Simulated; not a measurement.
# Al2Se3 (model structure): what the settings do to the optical spectrum, part 2 of 2

Aim: to see which settings the spectrum of Al2Se3 (model structure) depends on, and what each costs. The structure is a model built here, which may or may not match a known phase.

DFT, PBE, plane-wave PAW, default files, scalar-relativistic, independent-particle optical response without local fields.

So far. Step 4 (Settings drawn wide): The static polarisability stays at 6.53 Å, the least direct gap stays at 1.30 eV, the onset stays at 1.30 eV and the strongest peak stays at 5.80 eV, at about the same cost. Step 5 (Coarser mesh, 8×8×1): The static polarisability stays at 6.53 Å, the least direct gap stays at 1.30 eV, the onset stays at 1.30 eV and the strongest peak stays at 5.80 eV, in 68 % of the base run's time.

## Step 7: Scissors of 0.5 eV

The gap is opened by hand; the transitions move up and the static response falls.

Contents of input.yaml:

```yaml
crystal:
  lattice:
    - [3.6952298254, 0.0010002795, 0.0]
    - [1.8467477304, 3.2007207278, 0.0]
    - [0.0, 0.0, 21.02]
  atoms:
    - { symbol: Se, position: [0.6660268727, 0.6664961339, 0.6432021758] }
    - { symbol: Se, position: [0.9991905393, 0.9997981541, 0.3567978242] }
    - { symbol: Se, position: [0.332608706, 0.333147144, 0.5] }
    - { symbol: Al, position: [-0.0006358168, -0.0001612873, 0.5846648718] }
    - { symbol: Al, position: [0.6658532288, 0.6664555753, 0.4153351282] }
kpoints:
  mp_grid: { grid: [8, 8, 1] }
scf:
  occupations: { method: fixed }
hamiltonian:
  xc: pbe
  pseudopotentials: { kind: paw }
output:
  optics:
    e_range: [0, 15]
    de: 0.05
    sigma: 0.05
    scissors: 0.5
    nscf_kmesh: { grid: [12, 12, 1] }
    bands: { spectra_wanted_up_to: 15 }
```

The run is started by

```
> dft run input.yaml --threads 4 --pin off --max-ram 8192MiB --backend cpu --events-out ev --progress --plain --runs-dir out
```

Numbers of over 12 decimals in the logs are rounded to 6 here.

The log of the run:

```text
[...]
Crystal: 5 atoms, lattice volume = 248.573 Å³
Basis set: ecut = 420 eV, 4895 PW (Γ)
Bands: 33, of which v1, the nominal top of the filled ones, is band 27 counted from 1 (26 counted from 0)
[...]
k-points: 34 of 64
[...]
SCF 1 converged in 10 iterations: F = -17486.163213 eV  dr2 = 1.88e-12
[...]
SCF converged after 10 iterations
Free energy (F): -17486.163213 eV
[...]
Fermi energy:    -0.435878 eV
[...]
(head of the table of spectra)
# eps_inf(xx yy zz) = 4.491658 4.491679 4.000756
# eps_inf_bands = all
# eps_inf_summed_bands(xx yy zz) = 4.475357 4.475377 3.984081
# eps_inf_completed(xx yy zz) = 4.491658 4.491679 4.000756
# k_sum = mesh_cells
# eps2_relative_error = 0.0009
# eps_inf_relative_error = 0.0038
# f_sum_n_eff(xx yy zz) = 23.459237 23.462232 23.363272 of n_electrons = 54.000000
# f_sum_n_eff_momentum_only(xx yy zz) = 23.735150 23.733826 23.638959
# n_bands = 79
# n_bands_set_by = photon_energy
# valid_up_to_ev = 21.008289
# evaluated_top_ev = 69.500000
# all_electron_strengths = true
# band_completion = completed
# lanczos_steps = 8
# wanted_up_to_ev = 15.000000
# change_inside_cells = 0.0005 (estimated)
```

Run time: 59 s. Hardware: 4 threads of AMD EPYC 9R14 (Zen 4), shared host; peak memory 2.1 GiB.

This step gave:

| Property | Result |
| --- | --- |
| static polarisability along x | 5.841 Å |
| onset (0.5 % absorbance, or the direct gap if higher) | 1.799 eV |
| strongest absorbance peak | 6.299 eV |
| peak absorbance | 32.21 % |
| least direct gap on the mesh | 1.799 eV |
| bands summed | 79 |
| spectra valid up to | 21.01 eV |
| program's estimate of the k-sum error in Im epsilon | 0.09 % |
| electrons in the f-sum | 23.46 |

The absorbance of the free sheet has structure finer than the step of the table below, so its rows give means over 0.5 eV, whole bins alone (the curve runs from 0 to 15 eV). Peaks (eV: height): base run 5.05: 27.7, 5.80: 30.6, 6.95: 26.5; scissors of 0.5 eV 5.55: 29.4, 6.30: 32.2, 7.45: 27.7.

The runs together. The absorbance of the free sheet by photon energy; means over each step:

```
photon energy (eV)  base run (%)  scissors of 0.5 eV (%)
               0.5             0                       0
               1.0       0.00976                       0
               1.5          1.39                  0.0137
               2.0          1.03                    1.85
               2.5          2.14                    1.29
               3.0          11.1                    2.54
               3.5          13.3                    12.6
               4.0          17.5                    14.8
               4.5          18.2                    19.2
               5.0          25.9                    19.7
               5.5          24.6                    27.6
               6.0          24.1                    26.2
               6.5          21.9                    25.5
               7.0          23.9                    23.1
               7.5          18.8                    25.1
               8.0          16.5                    19.7
               8.5          12.9                    17.3
               9.0          11.1                    13.6
               9.5          9.09                    11.6
              10.0          9.36                    9.51
              10.5          7.92                    9.78
              11.0          6.29                    8.25
              11.5          5.29                    6.55
              12.0          4.70                    5.50
              12.5          4.56                    4.89
              13.0          4.57                    4.73
              13.5          4.00                    4.73
              14.0          3.86                    4.14
              14.5          3.61                    3.99
```

The static polarisability goes from 6.53 to 5.84 Å, the least direct gap goes from 1.30 to 1.80 eV, the onset goes from 1.30 to 1.80 eV and the strongest peak goes from 5.80 to 6.30 eV, at about the same cost.

## Step 8: Uniaxial strain, x -2.0 %

How does the response follow a deformation of the cell?

input.yaml: that of step 7 with these lines changed.

```diff
@@ -2,4 +2,4 @@
   lattice:
-    - [3.6952298254, 0.0010002795, 0.0]
-    - [1.8467477304, 3.2007207278, 0.0]
+    - [3.6213252289, 0.0010002795, 0.0]
+    - [1.8098127758, 3.2007207278, 0.0]
     - [0.0, 0.0, 21.02]
@@ -23,3 +23,2 @@
     sigma: 0.05
-    scissors: 0.5
     nscf_kmesh: { grid: [12, 12, 1] }
```

The log of the run:

```text
[...]
Crystal: 5 atoms, lattice volume = 243.602 Å³
Basis set: ecut = 420 eV, 4747 PW (Γ)
Bands: 33, of which v1, the nominal top of the filled ones, is band 27 counted from 1 (26 counted from 0)
[...]
k-points: 34 of 64
[...]
SCF 1 converged in 10 iterations: F = -17486.141337 eV  dr2 = 9.73e-13
[...]
SCF converged after 10 iterations
Free energy (F): -17486.141337 eV
[...]
Fermi energy:    -0.205376 eV
[...]
(head of the table of spectra)
# eps_inf(xx yy zz) = 4.882747 4.884929 4.311745
# eps_inf_bands = all
# eps_inf_summed_bands(xx yy zz) = 4.866992 4.869079 4.295544
# eps_inf_completed(xx yy zz) = 4.882747 4.884929 4.311745
# k_sum = mesh_cells
# eps2_relative_error = 0.0008
# eps_inf_relative_error = 0.0037
# f_sum_n_eff(xx yy zz) = 23.593062 23.585563 23.500195 of n_electrons = 54.000000
# f_sum_n_eff_momentum_only(xx yy zz) = 23.799710 23.810120 23.729713
# n_bands = 81
# n_bands_set_by = photon_energy
# valid_up_to_ev = 21.073117
# evaluated_top_ev = 69.700000
# all_electron_strengths = true
# band_completion = completed
# lanczos_steps = 8
# wanted_up_to_ev = 15.000000
# change_inside_cells = 0.0004 (estimated)
```

Run time: 50 s. Hardware: 4 threads; peak memory 2.1 GiB; 3.3 min of CPU time.

This step gave:

```
static polarisability along x                         : 6.495 Å
onset (0.5 % absorbance, or the direct gap if higher) : 1.295 eV
strongest absorbance peak                             : 6.822 eV
peak absorbance                                       : 27.93 %
least direct gap on the mesh                          : 1.295 eV
bands summed                                          : 81
spectra valid up to                                   : 21.07 eV
program's estimate of the k-sum error in Im epsilon   : 0.08 %
electrons in the f-sum                                : 23.59
```

The atoms keep their fractional positions in the strained cell; they aren't relaxed.

The static polarisability goes from 6.53 to 6.49 Å, the least direct gap goes from 1.30 to 1.29 eV, the onset goes from 1.30 to 1.29 eV and the strongest peak, at 5.80 eV before, now lies at 6.82 eV (another peak of like height takes the lead), at about the same cost.

## Step 9: Cost and result

Missteps, static runs and runs along another axis are left out of this table.

Times are for 4 threads of AMD EPYC 9R14 (Zen 4), shared host. The runs compared:

```
no.                        run  onset (0.5 % absorbance, or the direct gap if higher) (eV)  static polarisability along x (Å)  strongest absorbance peak (eV)  time  memory (GiB)
  1                   spectrum                                                       1.299                              6.530                           5.799  62 s           2.1
  2        settings drawn wide                                                       1.299                              6.530                           5.799  57 s           2.1
  3        coarser mesh, 8×8×1                                                       1.299                              6.530                           5.800  42 s           1.5
  4         scissors of 0.5 eV                                                       1.799                              5.841                           6.299  59 s           2.1
  5  uniaxial strain, x -2.0 %                                                       1.295                              6.495                           6.822  50 s           2.1
```

## Step 10: Results

```
static polarisability along x                         : 6.53 Å
onset (0.5 % absorbance, or the direct gap if higher) : 1.30 eV
strongest absorbance peak                             : 5.80 eV
peak absorbance                                       : 30.6 %
```

In words: The static polarisability, missteps apart, moves most in “scissors of 0.5 eV” (-11 %). It changes by under 1 % in “uniaxial strain, x -2.0 %”, “coarser mesh, 8×8×1” and “settings drawn wide”. In the base run the highest peak of the absorbance is 30.6 % of normally incident light, at 5.80 eV (E ∥ x, up to 15 eV). Across the runs of step 9 the onset (0.5 % absorbance, or the direct gap if higher) runs from 1.29 eV (uniaxial strain, x -2.0 %) to 1.80 eV (scissors of 0.5 eV). Excitons and phonon-assisted transitions are missing, and so are local fields; PBE gaps are as a rule too small, which pulls the onset down and the polarisability up. In the base run ε includes the program's bounded estimate of what the bands above those summed add. In the base run the cell is 21.0 Å high, and the in-plane polarisability is (ε − 1) times that height over 4π; a run in another cell uses its own height.

[Logs are printed without paths, hosts, clocks, repeated set-up lines and the standing remarks that a program may print on its own settings, such as how far it seeks lower states.]

[Hosts, paths, dates, database ids (printed as entryN), source tags and the programs' standing remarks are cut or masked in the printed files.]
